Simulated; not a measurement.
## SiS2 (I-42d): relaxing the cell for a phonon run

Aim: bring SiS2 (I-42d) to small forces and stress, as phonons need.

Program: an electronic-structure code. Level of theory: DFT PBEsol+D3(BJ), scalar-relativistic, plane waves, PAW. Results are calculated unless marked as measured.

This is a report of a sequence of runs, with most program output left out.

## Step 1: The starting structure

It takes space group I-42d (No. 122, tetragonal). Conventional cell: a = 5.420 Å, b = 5.420 Å, c = 8.718 Å, α = 90.00°, β = 90.00°, γ = 90.00°. Nearest to Si lie 4 S at 2.13 Å. Nearest to S lie 2 Si at 2.13 Å. Farther neighbours and most contacts between anions are not listed.

## Step 2: Probe on a coarse mesh

First a cheap look: the gap decides the mesh and the occupations, the pressure tells how far the cell has to move.

input.yaml

```yaml
crystal:
  lattice:
    - [-2.71, 2.71, 4.359]
    - [2.71, -2.71, 4.359]
    - [2.71, 2.71, -4.359]
  atoms:
    - { symbol: Si, position: [0.0, 0.0, 0.0] }
    - { symbol: Si, position: [0.75, 0.25, 0.5] }
    - { symbol: S, position: [0.375, 0.3522, 0.4772] }
    - { symbol: S, position: [0.6478, 0.125, 0.0228] }
    - { symbol: S, position: [0.875, 0.8978, 0.5228] }
    - { symbol: S, position: [0.1022, 0.625, 0.9772] }
kpoints:
  mp_grid: { grid: [6, 6, 6] }
hamiltonian:
  xc: pbesol
  dispersion: d3bj
scf:
  occupations: { method: gaussian, width: 0.1 }
output:
  forces: true
  stress: true
  eigenvalues: true
```

Command:

```sh
dft run input.yaml --threads 4 --pin off --max-ram 7168MiB --backend cpu --events-out ev --progress --plain --runs-dir out
```

Wall time 7.5 s (4 threads of Arm Neoverse N1, shared host); peak memory 0.37 GiB; 14 s of CPU time.

This step gave:

```yaml
pressure: -0.5714 GPa
gap_on_the_k_mesh: 2.828 eV
volume_per_atom: 21.34 Å³
direct_gap_on_mesh: 2.960 eV
```

The coarse mesh shows a gap of 2.83 eV and a pressure of -0.6 GPa.

## Step 3: Bringing the structure to rest

Harmonic phonons are second derivatives at a point where the forces vanish, and they are wanted at zero stress, so atoms and cell are relaxed first.

Edit input.yaml of step 2 so:

```diff
@@ -18,3 +18,3 @@
 scf:
-  occupations: { method: gaussian, width: 0.1 }
+  occupations: { method: gaussian, width: 0.02 }
 output:
@@ -23 +23,10 @@
   eigenvalues: true
+  write_density: true
+  write_potential: true
+  elf: true
+  volumetric_format: npy
+relax:
+  adjacent_minimum: "off"
+  f_tol: 0.005
+  max_steps: 80
+  cell: { stress_tol: 0.05 }
```

The job ended after 64 s (4 threads; peak memory 0.42 GiB).

The steps of the relaxation:

| step | energy less that of the first step (eV) | largest force component (eV/Å) | pressure (GPa) | volume (Å³) |
| --- | --- | --- | --- | --- |
| 1 | 0.0000 | 0.1836 | -0.57 | 128.05 |
| 2 | -0.0304 | 0.0412 | 0.36 | 120.31 |
| 3 | -0.0340 | 0.0075 | -0.01 | 122.30 |
| 4 | -0.0346 | 0.0105 | 0.02 | 122.10 |
| 5 | -0.0349 | 0.0178 | -0.12 | 121.91 |
| 6 | -0.0350 | 0.0005 | 0.00 | 121.74 |
| 7* | -0.0346 | 0.0005 | 0.00 | 121.74 |

Relaxation steps marked * repeat the geometry before them on a plane-wave basis chosen anew for their cell, so energy and pressure can jump there.

The run keeps the 8 symmetry operations that it works with, so distortions that break them were not tested.

| conventional cell, symmetrised | before | after | change |
| --- | --- | --- | --- |
| a (Å) | 5.420 | 5.291 | -2.4 % |
| b (Å) | 5.420 | 5.291 | -2.4 % |
| c (Å) | 8.718 | 8.697 | -0.2 % |
| volume (Å³/atom) | 21.34 | 20.29 | -4.9 % |

The atoms that moved most (Å, as changes of fractional coordinates times the final cell):

| atom | dx | dy | dz | length |
| --- | --- | --- | --- | --- |
| S4 | 0.000 | -0.069 | 0.000 | 0.069 |
| S3 | 0.069 | 0.000 | 0.000 | 0.069 |
| S6 | 0.000 | 0.069 | 0.000 | 0.069 |
| S5 | -0.069 | 0.000 | 0.000 | 0.069 |

The relaxed structure:

```cif
data_structure
_symmetry_space_group_name_H-M 'P 1'
_symmetry_Int_Tables_number 1
_cell_length_a 5.7365
_cell_length_b 5.7365
_cell_length_c 5.7365
_cell_angle_alpha 125.076
_cell_angle_beta 125.076
_cell_angle_gamma 81.412
_cell_volume 121.74
loop_
_atom_site_label
_atom_site_type_symbol
_atom_site_fract_x
_atom_site_fract_y
_atom_site_fract_z
_atom_site_occupancy
Si1 Si 0.00000 0.00000 0.00000 1
Si2 Si 0.75000 0.25000 0.50000 1
S3 S 0.37500 0.36517 0.49017 1
S4 S 0.63483 0.12500 0.00983 1
S5 S 0.87500 0.88483 0.50983 1
S6 S 0.11517 0.62500 0.99017 1
```

Numbers from this step:

```
pressure           : -0.003924 GPa
gap on the k-mesh  : 2.514 eV
volume per atom    : 20.29 Å³
direct gap on mesh : 2.583 eV
```

ELF in the ac plane of the conventional cell at fractional y = 0.240, with atoms of S within 0.2 Å of it. It is the smooth field of the valence electrons, not physical close to the nuclei.

Ten even steps from '0' (0.02) to '9' (0.91), each cell a mean:
```
235553116999874
311110038986786
410000048840488
400000137852698
201233225888997
025776533679984
269998742246631
599767862111100
799315763000001
699536752000001
389988752123310
148988632367851
113565324689995
300111126876898
400000047841598
310000048973587
213331027998875
246775204899753
478999610365422
577679950011112
674139971000002
676359961000013
588889830133212
468887412577642
```
Columns run along a (5.3 Å), rows up along c (8.7 Å), edges of the conventional cell, whose origin can differ from the input's. Atoms in or near the plane, at fractional coordinates: S at (0.24, 0.12), S at (0.75, 0.37), S at (0.26, 0.62), S at (0.75, 0.88).

Valence density in the ac plane of the conventional cell at fractional y = 0.240, with atoms of S within 0.2 Å of it. It is the smooth field of the valence electrons, not physical close to the nuclei.

Values in e/Å³, 24 rows by 15 columns, each cell a mean:
```
0.2 0.2 0.2 0.2 0.1 0.1 0.1 0.1 0.2 0.4 0.7 0.8 0.7 0.5 0.3
0.2 0.1 0.1 0.1 0.1 0.0 0.1 0.1 0.3 0.8 1.1 1.0 1.0 0.8 0.4
0.2 0.1 0.0 0.0 0.0 0.0 0.1 0.2 0.4 1.0 0.9 0.4 0.9 1.0 0.4
0.1 0.1 0.0 0.0 0.0 0.1 0.1 0.2 0.4 0.9 0.9 0.7 1.0 0.9 0.4
0.1 0.1 0.1 0.1 0.1 0.1 0.1 0.2 0.3 0.7 1.0 1.0 1.0 0.6 0.2
0.1 0.1 0.2 0.3 0.3 0.3 0.2 0.2 0.2 0.3 0.5 0.5 0.4 0.3 0.1
0.1 0.2 0.5 0.7 0.8 0.7 0.4 0.3 0.2 0.2 0.2 0.2 0.1 0.1 0.1
0.1 0.4 0.9 1.0 1.0 1.1 0.7 0.3 0.2 0.1 0.1 0.1 0.0 0.0 0.1
0.2 0.6 1.1 0.7 0.4 1.0 0.8 0.3 0.1 0.1 0.0 0.0 0.0 0.0 0.1
0.2 0.5 1.0 0.9 0.7 1.0 0.7 0.3 0.1 0.1 0.0 0.0 0.0 0.0 0.1
0.1 0.3 0.7 1.0 1.0 0.9 0.5 0.3 0.1 0.1 0.1 0.1 0.1 0.1 0.1
0.1 0.2 0.3 0.5 0.5 0.4 0.3 0.2 0.2 0.2 0.3 0.3 0.2 0.1 0.1
0.1 0.1 0.1 0.1 0.2 0.2 0.2 0.2 0.2 0.4 0.7 0.8 0.7 0.4 0.2
0.1 0.1 0.0 0.1 0.1 0.1 0.1 0.2 0.4 0.7 1.0 1.0 1.1 0.8 0.3
0.1 0.1 0.0 0.0 0.0 0.0 0.1 0.2 0.4 0.9 0.9 0.4 0.9 0.9 0.4
0.1 0.1 0.0 0.0 0.0 0.0 0.1 0.1 0.4 0.9 1.0 0.7 1.0 0.9 0.4
0.2 0.1 0.1 0.1 0.1 0.1 0.1 0.1 0.2 0.6 1.0 1.0 0.9 0.6 0.3
0.2 0.2 0.3 0.3 0.3 0.2 0.1 0.1 0.1 0.3 0.4 0.5 0.4 0.3 0.2
0.2 0.4 0.7 0.8 0.7 0.5 0.2 0.1 0.1 0.1 0.1 0.2 0.2 0.1 0.2
0.3 0.7 1.0 1.0 1.1 0.9 0.4 0.1 0.1 0.0 0.0 0.1 0.1 0.1 0.1
0.4 0.8 1.0 0.4 0.7 1.1 0.6 0.2 0.1 0.0 0.0 0.0 0.0 0.1 0.1
0.4 0.8 1.0 0.7 0.9 1.0 0.5 0.2 0.1 0.0 0.0 0.0 0.1 0.1 0.2
0.3 0.6 0.9 1.1 1.0 0.7 0.3 0.1 0.1 0.1 0.1 0.1 0.1 0.1 0.2
0.2 0.3 0.5 0.5 0.5 0.3 0.1 0.1 0.1 0.2 0.2 0.3 0.3 0.2 0.2
```
Columns run along a (5.3 Å), rows up along c (8.7 Å), edges of the conventional cell, whose origin can differ from the input's. Atoms in or near the plane, at fractional coordinates: S at (0.24, 0.12), S at (0.75, 0.37), S at (0.26, 0.62), S at (0.75, 0.88).

Electrostatic potential energy in the ac plane of the conventional cell at fractional y = 0.240, with atoms of S within 0.2 Å of it. With pseudopotentials it is smooth inside the atoms' cores, unlike the true potential.

Ten even steps from '_' (-32 eV) to '@' (11 eV), each cell a mean:
```
%%%%@@@@@@@@@@@@@@%%**==++##%%
%%@@@@@@@@@@@@@@%%++______++%%
@@@@@@@@@@@@@@@@%%::__::__::%%
@@@@@@@@@@@@@@@@##--______--%%
@@@@@@@@@@@@@@%%%%**::..--##@@
@@@@@@@@%%%%%%%%%%%%####%%@@@@
@@@@##++++**%%%%%%@@@@@@@@@@@@
@@%%--____..**%%@@@@@@@@@@@@@@
@@**......__++%%@@@@@@@@@@@@@@
@@##..______++%%@@@@@@@@@@@@@@
@@%%++::..==##%%@@@@@@@@@@@@@@
@@@@%%####%%%%%%%%%%%%%%@@@@@@
@@@@@@@@@@@@@@@@%%##**++**%%@@
@@@@@@@@@@@@@@@@%%++____..++%%
@@@@@@@@@@@@@@@@%%::__..__--%%
@@@@@@@@@@@@@@@@%%--______--%%
@@@@@@@@@@@@@@@@@@##--..--**%%
%%@@@@%%@@@@@@@@@@@@%%####%%%%
%%%%**++++##@@@@@@@@@@@@@@@@@@
%%**..____--%%@@@@@@@@@@@@@@@@
%%==__......##@@@@@@@@@@@@@@@@
%%++______..##@@@@@@@@@@@@@@@@
%%##==..::++%%@@@@@@@@@@@@@@%%
%%%%%%####%%@@@@@@@@@@%%%%%%%%
```
Columns run along a (5.3 Å; values clipped at the 3rd and 97th percentile), rows up along c (8.7 Å), edges of the conventional cell, whose origin can differ from the input's. Atoms in or near the plane, at fractional coordinates: S at (0.24, 0.12), S at (0.75, 0.37), S at (0.26, 0.62), S at (0.75, 0.88).

In this step the volume went from 21.34 to 20.29 Å³/atom.

## Step 4: Tight relaxation

Phonons need a cell at rest on their own settings, so the relaxation is repeated with tight tolerances on forces and stress on the k mesh and occupations of the first response run.

input.yaml

```yaml
crystal:
  lattice:
    - [-2.6454483323, 2.6454483323, 4.3486795926]
    - [2.6454483323, -2.6454483323, 4.3486795926]
    - [2.6454483323, 2.6454483323, -4.3486795926]
  atoms:
    - { symbol: Si, position: [0.0, 0.0, 0.0] }
    - { symbol: Si, position: [0.75, 0.25, 0.5] }
    - { symbol: S, position: [0.375, 0.3651654536, 0.4901654536] }
    - { symbol: S, position: [0.6348345464, 0.125, 0.0098345464] }
    - { symbol: S, position: [0.875, 0.8848345464, 0.5098345464] }
    - { symbol: S, position: [0.1151654536, 0.625, 0.9901654536] }
kpoints:
  mp_grid: { grid: [8, 8, 8] }
hamiltonian:
  xc: pbesol
  dispersion: d3bj
scf:
  occupations: { method: fixed }
output:
  forces: true
  stress: true
  eigenvalues: true
relax:
  adjacent_minimum: "off"
  f_tol: 0.001
  max_steps: 60
  cell: { stress_tol: 0.01 }
```

It took 33 s on 4 threads; peak memory 0.46 GiB; 68 s of CPU time.

Little changed from the start: no atom moved by 0.005 Å and no cell edge by 0.1 %.

This step gave:

- pressure: -0.003885 GPa
- gap on the k-mesh: 2.532 eV

The largest force component left is 0.53 meV/Å and the pressure is -0.004 GPa, within the tolerances set. The cell now holds 20.29 Å³/atom.

## Step 5: Summary of results

| Quantity | Value |
| --- | --- |
| space group after relaxation (within 0.01 Å) | I-42d |
| lattice constant a | 5.291 Å |
| lattice constant b | 5.291 Å |
| lattice constant c | 8.697 Å |
| volume per atom | 20.3 Å³ |
| gap on the k-mesh | 2.53 eV |

**Reading.** The largest force component left is 0.53 meV/Å and the pressure is -0.004 GPa, within the tolerances set. The cell now holds 20.29 Å³/atom. The relaxation keeps the symmetry of its start, so it says nothing on stability against lower symmetry.

[Logs are printed without paths, hosts, clocks, repeated set-up lines and the standing remarks that a program may print on its own settings, such as how far it seeks lower states.]

[Hosts, paths, dates, database ids (printed as entryN), source tags and the programs' standing remarks are cut or masked in the printed files.]
